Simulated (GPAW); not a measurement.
The N K edge of atom 1 in Li2HN (R3m), with 1 H at 1.03 Å, 1 Li at 2.07 Å, 3 Li at 2.09 Å and 3 Li at 2.29 Å (distorted cubic, site symmetry 3m), was computed in 3 ways: full core hole (charged cell), half core hole and no core hole. Program and functional: GPAW, LDA, Gaussian full width 0.9 eV up to 4 eV, rising linearly to 3.5 eV at 25 eV; cells of 4 and 32 atoms (the run without a hole in the smaller).

Each run is counted from its own lowest empty level or Fermi level and scaled to a mean of 1 over its first 20 eV.

| E (eV) | run 1 | run 2 | run 3 |
| --- | --- | --- | --- |
| -2.0 | 0.00 | 0.00 | 0.00 |
| -1.4 | 0.00 | 0.00 | 0.00 |
| -0.8 | 0.00 | 0.01 | 0.00 |
| -0.2 | 0.01 | 0.18 | 0.04 |
| 0.4 | 0.14 | 1.36 | 0.41 |
| 1.0 | 0.54 | 1.61 | 1.19 |
| 1.6 | 1.08 | 0.73 | 1.36 |
| 2.2 | 1.31 | 1.23 | 1.28 |
| 2.8 | 0.66 | 1.29 | 0.73 |
| 3.4 | 0.56 | 0.76 | 0.62 |
| 4.0 | 1.19 | 1.31 | 1.57 |
| 4.6 | 1.49 | 2.19 | 1.83 |
| 5.2 | 1.21 | 1.53 | 1.25 |
| 5.8 | 1.17 | 1.19 | 1.31 |
| 6.4 | 1.67 | 1.59 | 1.89 |
| 7.0 | 2.10 | 1.64 | 1.92 |
| 7.6 | 2.08 | 1.31 | 1.60 |
| 8.2 | 1.60 | 1.01 | 1.14 |
| 8.8 | 1.14 | 0.72 | 0.79 |
| 9.4 | 0.79 | 0.54 | 0.57 |
| 10.0 | 0.49 | 0.41 | 0.39 |
| 10.6 | 0.39 | 0.33 | 0.34 |
| 11.2 | 0.47 | 0.36 | 0.42 |
| 11.8 | 0.55 | 0.51 | 0.54 |
| 12.4 | 0.57 | 0.68 | 0.62 |
| 13.0 | 0.62 | 0.84 | 0.73 |
| 13.6 | 0.77 | 1.00 | 0.92 |
| 14.2 | 0.96 | 1.15 | 1.12 |
| 14.8 | 1.15 | 1.22 | 1.25 |
| 15.4 | 1.28 | 1.19 | 1.28 |
| 16.0 | 1.33 | 1.08 | 1.21 |
| 16.6 | 1.30 | 0.96 | 1.09 |
| 17.2 | 1.18 | 0.85 | 0.96 |
| 17.8 | 1.00 | 0.75 | 0.81 |
| 18.4 | 0.85 | 0.66 | 0.70 |
| 19.0 | 0.77 | 0.58 | 0.64 |
| 19.6 | 0.74 | 0.55 | 0.62 |
| 20.2 | 0.72 | 0.54 | 0.61 |
| 20.8 | 0.68 | 0.54 | 0.59 |
| 21.4 | 0.64 | 0.52 | 0.55 |
| 22.0 | 0.60 | 0.50 | 0.53 |
| 22.6 | 0.58 | 0.48 | 0.51 |
| 23.2 | 0.56 | 0.47 | 0.50 |
| 23.8 | 0.55 | 0.46 | 0.49 |
| 24.4 | 0.54 | 0.46 | 0.48 |
| 25.0 | 0.53 | 0.46 | 0.48 |
| 25.6 | 0.51 | 0.46 | 0.47 |
| 26.2 | 0.49 | 0.45 | 0.45 |
| 26.8 | 0.47 | 0.45 | 0.44 |
| 27.4 | 0.46 | 0.44 | 0.44 |
| 28.0 | 0.46 | 0.44 | 0.44 |
| 28.6 | 0.45 | 0.44 | 0.44 |
| 29.2 | 0.45 | 0.45 | 0.44 |
| 29.8 | 0.45 | 0.46 | 0.44 |
| 30.4 | 0.46 | 0.47 | 0.45 |
| 31.0 | 0.47 | 0.49 | 0.47 |
| 31.6 | 0.48 | 0.51 | 0.49 |

Question: Which run is which?

Run 1: no core hole (area from −2 to 6 eV 5.5, main maxima 2.1 eV (1.32), 4.6 eV (1.49), 7.3 eV (2.16) and 16.1 eV (1.33)). Run 2: full core hole (charged cell) (area from −2 to 6 eV 7.9, main maxima 0.7 eV (1.88), 2.5 eV (1.38), 4.6 eV (2.19) and 6.7 eV (1.71)). Run 3: half core hole (area from −2 to 6 eV 6.8, main maxima 1.4 eV (1.39), 4.4 eV (1.89), 6.7 eV (1.98) and 15.2 eV (1.28)). With each curve scaled to its own mean, the area from −2 to 6 eV with the hole is 7.9 against 5.5, and the centre of weight from −1 to 20 eV moves by -1.1 eV: the hole pulls the absorber's empty states down.

Measured cost of this study's runs, whether or not they are used above (GPAW, LDA, Li2HN, cutoff 500 eV), all on 4 MPI ranks of Arm Neoverse V2, shared host:

| run | atoms | k-mesh | spectrum's k-mesh | empty bands | core hole | wall time |
| --- | --- | --- | --- | --- | --- | --- |
| SCF | 4 | 8×8×8 | – | – | – | 5.4 s |
| core-level spectrum | 4 | 8×8×8 | 6×6×6 | 24 | – | 27 s |
| core-level spectrum | 32 | 3×3×3 | 3×3×3 | 165 | FCH | 2.3 min |
| core-level spectrum | 32 | 3×3×3 | 3×3×3 | 165 | HCH | 2.2 min |

[Hosts, paths, dates, database ids (printed as entryN), source tags and the programs' standing remarks are cut or masked in the printed files.]

[Lists of maxima count a maximum above −3 eV only where it reaches 4 % of the highest in the window and stands out from its surroundings by 2 % of it (1.5 % where it reaches 55 %); shoulders and weaker maxima are passed over, and of the rest the first, up to two pre-edge ones and the few strongest are named.]
